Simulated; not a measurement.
# Sensitivity of the G0W0 gap of NaNbO3 (R-3)

A base run on NaNbO3 (R-3), then changed inputs.

Calculated with an electronic-structure code; G0W0 on LDA, plane waves, PAW.

## Step 1: The structure

The structure is trigonal, space group R-3 (No. 148). Conventional cell: a = 5.335 Å, b = 5.335 Å, c = 15.611 Å, α = 90.00°, β = 90.00°, γ = 120.00°. Na has 6 O at 2.37 to 2.46 Å nearest. Nb has 6 O at 1.89 to 2.11 Å nearest. Nearest to O lie 2 Nb at 1.89 to 2.11 Å and 2 Na at 2.37 to 2.46 Å. Farther neighbours and most contacts between anions are not listed.

Geometry: measured cell, ions relaxed with LDA. The runs that relaxed it are not among those shown. The default PAW set here is soft_2. Its files were made with PBE.

## Step 2: The base run: 4×4×4 mesh, 326 empty bands, screening to 108 eV

G0W0 replaces the xc potential by the self-energy, built once from these orbitals. Only a window of levels is corrected, while the sums run over the empty bands that the input names.

input.yaml reads:

```yaml
crystal:
  lattice:
    - [2.6675, 1.5400818431, 5.2036666667]
    - [-2.6675, 1.5400818431, 5.2036666667]
    - [0.0, -3.0801636861, 5.2036666667]
  atoms:
    - { symbol: Na, position: [0.3582440726, 0.3582440726, 0.3582440726] }
    - { symbol: Na, position: [0.6417559274, 0.6417559274, 0.6417559274] }
    - { symbol: Nb, position: [0.149572231, 0.149572231, 0.149572231] }
    - { symbol: Nb, position: [0.850427769, 0.850427769, 0.850427769] }
    - { symbol: O, position: [0.5598637174, 0.9713129731, 0.1832226027] }
    - { symbol: O, position: [0.1832226027, 0.5598637174, 0.9713129731] }
    - { symbol: O, position: [0.9713129731, 0.1832226027, 0.5598637174] }
    - { symbol: O, position: [0.4401362826, 0.0286870269, 0.8167773973] }
    - { symbol: O, position: [0.8167773973, 0.4401362826, 0.0286870269] }
    - { symbol: O, position: [0.0286870269, 0.8167773973, 0.4401362826] }
kpoints:
  mp_grid: { grid: [4, 4, 4] }
hamiltonian:
  xc: lda
scf:
  occupations: { method: fixed }
gw:
  n_empty_bands: 326
  ecut_chi: 108
  qp_bands: [v3, c3]
  qp_kpoints: band_edges
  screening: { model: contour_deformation }
```

Run with:

```
$ dft run input.yaml --threads 3 --pin off --max-ram 92160MiB --backend cuda --events-out ev --progress --plain --runs-dir out --devices 1 --max-vram 13GiB
```

Numbers of over 12 decimals in the logs are rounded to 6 here.

What it wrote:

```text
GPUs: using 1 of 1 available (devices: 1).
Engine: dft, x86_64-unknown-linux-gnu
Pseudopotentials: kind: paw
Pseudopotential: Na, paw, valence charge 9, recommended cutoff 420 eV (normal), Na.paw
Pseudopotential: Nb, paw, valence charge 13, recommended cutoff 420 eV (normal), Nb.paw
Pseudopotential: O, paw, valence charge 6, recommended cutoff 420 eV (normal), O.paw
Functional definition: SPW92
  exchange = slater_x
  correlation = pw_c
device memory: the entry about to start is reckoned to put 3.5 GiB on a device that reports 55.7 GiB free (of which the cap on the GPU budget leaves the run 13.0 GiB)
GPU FFT provider: cuFFT
GPU libraries: cuBLAS 13.8.2, cuFFT 12.4.0, cuSOLVER 12.3.4
Crystal: 10 atoms, lattice volume = 128.265 Å³
Basis set: ecut = 420 eV, 2489 PW (Γ)
Bands: 50, of which v1, the nominal top of the filled ones, is band 40 counted from 1 (39 counted from 0)
Symmetry: 6 space group operations
Space group: R-3 (ITA 148), of the structure as read, at distance tolerance 5.0e-5 Å
k-points: 14 of 64
Non-local potential: Na, projectors of the file, l = 0: 3, l = 1: 2, l = 2: 1
Non-local potential: Nb, projectors of the file, l = 0: 3, l = 1: 2, l = 2: 2, l = 3: 1
Non-local potential: O, projectors of the file, l = 0: 2, l = 1: 2, l = 2: 1
PAW form: soft (Blöchl's): semilocal exchange-correlation on the pseudo side does not see the compensation charge
PAW frozen core: Na, regenerated for the run's functional, and the local potential with it (the file was generated under x = pbe(κ = 0.804, μ = 0.219515), c = pbe(β = 0.066725))
PAW frozen core: Nb, regenerated for the run's functional, and the local potential with it (the file was generated under x = pbe(κ = 0.804, μ = 0.219515), c = pbe(β = 0.066725))
PAW frozen core: O, regenerated for the run's functional, and the local potential with it (the file was generated under x = pbe(κ = 0.804, μ = 0.219515), c = pbe(β = 0.066725))
PAW one-centre angular grid: Na, 110 points (default); XC on 64 Gauss nodes
PAW one-centre angular grid: Nb, 590 points (default); XC on 64 Gauss nodes
PAW one-centre angular grid: O, 110 points (default); XC on 64 Gauss nodes
Initial density: superposition of atomic densities (neutral atoms: chi_scale 0, normalization atom), corrected by the library's trained network
Initial wavefunctions: pseudopotential atomic-orbital guess
GPU buffer pool allocated for 91125 grid points (all kernels)
GPU transforms: local potential and band sums: pruned to the plane-wave sphere, on 45×45×45
Functional: x = slater, c = lda
SCF iter   1: F=—  HF=-15160.517853 eV  |F-HF|=—  |Δ(HF+E_count)|=         —  Δρ=1.88e-2  dr2=4.06e-1  ethr=1.77e-3  ⟨swp⟩=5.0  Hψ=2379  notcnv=0  defer=108
[...]
NSCF: frozen V_eff on 1 k-points
SCF converged after 7 iterations
Free energy (F): -15160.417861 eV
Harris-Foulkes:  -15160.417861 eV  (|F-HF|=4.34e-9)
Internal energy: -15160.417861 eV  (E = F + TS)
E sigma→0 (E₀):  -15160.417861 eV
Fermi energy:    5.516099 eV
--- Per-component energies (eV) ---
  E_band       = -816.337478
  E_kinetic    = 2077.824492
  E_local      = -6810.773321  (includes V_loc(G=0)·N_el)
  E_nonlocal   = 770.935058
  E_hartree    = 2374.898247
  E_xc         = -861.249282
  E_vxc        = -1085.263614  (∫ρ·V_xc dr)
  E_paw        = -7298.687437  (= ΣΔE_a)
  E_vpaw       = -518.869938  (= ΣTr[D̂ρ^β])
  E_aug_tail   = 0.014990  (compensation charges beyond the density's cutoff)
  E_ewald      = -5415.095306
  E_core_change = 1.714698  (= ΣΔE_core)
  E_smearing   = -0.000000  (= −TS)
  E_closure    = 0.000000  (closes the sum)
  Σ components = -15160.417861   (vs F -15160.417861, Δ=0.00e0)
--- Band table (eV; the first three rows and the last of 14) ---
  k-point 0: bands = [... 36 lower, 5.1226, 5.3739, 5.3739, 5.4291, 10.1656, 10.1669, 10.5516, 10.5516, ... 6 higher]
  k-point 1: bands = [... 36 lower, 5.1082, 5.2212, 5.3976, 5.4650, 9.9043, 10.0251, 10.3304, 10.4863, ... 6 higher]
  k-point 2: bands = [... 36 lower, 5.1385, 5.2407, 5.3858, 5.5123, 9.7072, 9.9797, 10.1539, 10.4662, ... 6 higher]
  k-point 13: bands = [... 36 lower, 5.1398, 5.4091, 5.4153, 5.4153, 9.9622, 10.4435, 10.5495, 10.5495, ... 6 higher]
--- G₀W₀: contour deformation, 6 samples at zero and on the imaginary axis and 1 off it, 64 q-points, 326 empty bands' worth ---
  eigenvalues of the whole cell's RPA ε∞ on this k-mesh (on a slab, of 1 + 4πα/V) = 2.8425, 4.4275, 4.4275; static W/v taken at q = 0 is 0.254362
  bands read: the sum over 366 bands ends inside a degenerate multiplet in 1 slot, whose members it reads at an even weight; the widest, k=0: bands 366 to 367 (counted from 1) at 1/2 each
  gw.qp_kpoints: band_edges: 14 of 14 stored k-points solved, in 1 pass; an edge of the gap read off the rows below is read off those points alone
    ik  band        ε_KS         Σx   Σc(E_QP)       V_xc       Z   E_QP_lin       E_QP  E_QP is
     0    38      5.3739   -25.9050     4.4734   -20.9729  0.7433     4.9119     4.9152  root
     0    39      5.3739   -25.9050     4.4734   -20.9729  0.7433     4.9119     4.9152  root
     0    40      5.4291   -25.6346     4.4361   -20.7493  0.7403     4.9766     4.9798  root
     0    41     10.1656   -13.7563    -5.2706   -20.5836  0.7705    11.7626    11.7222  root
     0    42     10.1669   -13.3484    -4.9475   -19.8007  0.7719    11.7081    11.6717  root
     0    43     10.5516   -14.6179    -4.9461   -21.1536  0.7640    12.1837    12.1412  root
     1    38      5.2212   -25.2843     4.4665   -20.3255  0.7400     4.7248     4.7288  root
     1    39      5.3976   -25.7219     4.4517   -20.8107  0.7421     4.9348     4.9381  root
[...]
13    40      5.4153   -25.9956     4.4658   -21.0775  0.7440     4.9599     4.9631  root
    13    41      9.9622   -13.2855    -5.1949   -20.0063  0.7765    11.5246    11.4881  root
    13    42     10.4435   -13.8498    -5.0482   -20.4197  0.7659    12.0054    11.9652  root
    13    43     10.5495   -14.6979    -4.9040   -21.1953  0.7639    12.1853    12.1429  root
```

Elapsed: 30 s, on 1 × NVIDIA H100 80GB HBM3 (shared by 6 runs) with 3 threads of AMD EPYC 7R13 (Zen 3), shared host; peak memory 1.5 GiB; 52 s of CPU time.

Numbers from this step:

| Item | Value |
| --- | --- |
| bands summed | 366 |
| RPA ε∞ on this mesh (eigenvalues) | 2.843, 4.427, 4.427 |
| plane waves in the screening matrix | 327 |
| q-points in the mesh | 64 |
| G0W0 gap on the mesh | 6.094 eV |
| k of the valence top | 0, -0.5, -0.5 |
| k of the conduction bottom | 0, -0.5, -0.5 |
| starting gap on the mesh | 4.129 eV |
| Z at the valence top | 0.7423 |
| Z at the conduction bottom | 0.7810 |
| least direct G0W0 gap on the computed points | 6.094 eV |

The gap on the mesh goes from 4.13 eV to 6.09 eV, a correction of +1.96 eV. Between the two edge states, bare exchange in place of the xc potential would open the gap by 11.25 eV, and correlation takes back 9.29 eV.

## Step 3: Variant: norm-conserving files, smooth pair densities

This step: G0W0 on LDA, plane waves, norm-conserving pseudopotentials.

input.yaml: that of step 2 with these lines changed.

```diff
@@ -20,2 +20,3 @@
   xc: lda
+  pseudopotentials: { kind: nc }
 scf:
@@ -23,4 +24,4 @@
 gw:
-  n_empty_bands: 326
-  ecut_chi: 108
+  n_empty_bands: 208
+  ecut_chi: 80
   qp_bands: [v3, c3]
@@ -28 +29,2 @@
   screening: { model: contour_deformation }
+  pair_densities: pseudo
```

What it wrote:

```text
GPUs: using 1 of 1 available (devices: 1).
[...]
GPU FFT provider: cuFFT
GPU libraries: cuBLAS 13.8.2, cuFFT 12.4.0, cuSOLVER 12.3.4
Crystal: 10 atoms, lattice volume = 128.265 Å³
Basis set: ecut = 1197.300995 eV, 12023 PW (Γ)
Bands: 50, of which v1, the nominal top of the filled ones, is band 40 counted from 1 (39 counted from 0)
[... 1 set-up line as in the run before ...]
[...]
k-points: 14 of 64
[...]
GPU buffer pool allocated for 373248 grid points (all kernels)
[...]
SCF iter   1: F=—  HF=-8587.134613 eV  |F-HF|=—  |Δ(HF+E_count)|=         —  Δρ=9.50e-2  dr2=1.14e1  ethr=3.10e-3  ⟨swp⟩=6.1  Hψ=2729  notcnv=0  defer=90
[...]
SCF iter   9: F=-8583.254684 eV  HF=-8583.254684 eV  |F-HF|=1.48e-9  |Δ(HF+E_count)|=   4.55e-8  Δρ=2.93e-6  dr2=8.38e-9  ethr=1.25e-10  ⟨swp⟩=12.2  Hψ=3211  notcnv=0
SCF 1 converged in 9 iterations: F = -8583.254684 eV  dr2 = 8.38e-9
[...]
NSCF: frozen V_eff on 14 k-points
[...]
G₀W₀ screening: q 1/14
[... further progress lines ...]
[...]
SCF converged after 9 iterations
Free energy (F): -8583.254684 eV
[...]
Internal energy: -8583.254684 eV  (E = F + TS)
E sigma→0 (E₀):  -8583.254684 eV
Fermi energy:    5.530140 eV
[...]
--- Band table (eV; the first three rows and the last of 14) ---
  k-point 0: bands = [... 36 lower, 5.1395, 5.3874, 5.3874, 5.4420, 10.1792, 10.1792, 10.5643, 10.5643, ... 6 higher]
  k-point 1: bands = [... 36 lower, 5.1259, 5.2365, 5.4114, 5.4780, 9.9179, 10.0383, 10.3441, 10.4995, ... 6 higher]
  k-point 2: bands = [... 36 lower, 5.1552, 5.2564, 5.3995, 5.5254, 9.7216, 9.9909, 10.1691, 10.4801, ... 6 higher]
  k-point 13: bands = [... 36 lower, 5.1569, 5.4239, 5.4286, 5.4286, 9.9769, 10.4559, 10.5622, 10.5622, ... 6 higher]
[...]
0    38      5.3874   -24.9600     4.7138   -19.6945  0.7463     4.8309     4.8358  root
     0    39      5.3874   -24.9600     4.7138   -19.6945  0.7463     4.8309     4.8358  root
     0    40      5.4420   -24.6521     4.6667   -19.4387  0.7435     4.8904     4.8952  root
     0    41     10.1792   -11.1304    -4.7882   -17.3509  0.7740    11.6446    11.6115  root
     0    42     10.1792   -11.1304    -4.7882   -17.3509  0.7740    11.6446    11.6115  root
     0    43     10.5643   -12.1978    -4.5977   -18.2851  0.7675    12.0906    12.0539  root
     1    38      5.2365   -24.3701     4.6897   -19.0934  0.7431     4.6437     4.6495  root
     1    39      5.4114   -24.7777     4.6855   -19.5381  0.7452     4.8523     4.8573  root
[...]
13    40      5.4286   -25.0267     4.7062   -19.7734  0.7470     4.8768     4.8815  root
    13    41      9.9769   -10.8145    -4.8795   -17.1185  0.7791    11.4327    11.4013  root
    13    42     10.4559   -11.4353    -4.7249   -17.5816  0.7687    11.9118    11.8773  root
    13    43     10.5622   -12.2904    -4.5553   -18.3389  0.7675    12.0920    12.0553  root
```

Run time: 45 s. Hardware: 1 × NVIDIA H100 80GB HBM3 (shared by 6 runs) with 3 threads; peak memory 1.9 GiB; 75 s of CPU time.

The G0W0 gap on the mesh is 6.096 eV.

Against the base:

```csv
setting,base,variant
files,default PAW,norm-conserving
empty bands,326,208
screening cutoff (eV),108,80
pair densities,-,pseudo
```

| quantity | variant | base |
| --- | --- | --- |
| starting gap on the mesh | 4.130 | 4.129 |
| G0W0 gap on the mesh | 6.096 | 6.094 |
| least direct G0W0 gap on the computed points | 6.096 | 6.094 |
| Z at the valence top | 0.746 | 0.742 |
| Z at the conduction bottom | 0.784 | 0.781 |

## Step 4: Outcome

| Item | Value |
| --- | --- |
| base | 6.09 eV, 30 s |
| norm-conserving files, smooth pair densities | 6.10 eV, 45 s |

What this shows: Norm-conserving files, smooth pair densities: the gap moves by +0.002 eV (the plane-wave cutoff goes from 420 to 1197.3 eV). The variant differs from the base in files, empty bands, screening cutoff and pair densities together, so the change can't be laid to one of them. All runs here use a coarse mesh and modest cutoffs; they test settings and are not final values. The many-body steps are scalar-relativistic: spin-orbit coupling is not in them.

[Paths, hosts, dates, memory and timing lines, banners, echoed tables and standing remarks are left out of the program output.]

[Logs are printed without paths, hosts, clocks, repeated set-up lines and the standing remarks that a program may print on its own settings, such as how far it seeks lower states.]

[Runs of the session that timed out or met a known fault of the program may be left out.]

[Cells called generated may have been cut or substituted from an entry of the Crystallography Open Database or the Materials Project.]

[Hosts, paths, dates, database ids (printed as entryN), source tags and the programs' standing remarks are cut or masked in the printed files.]
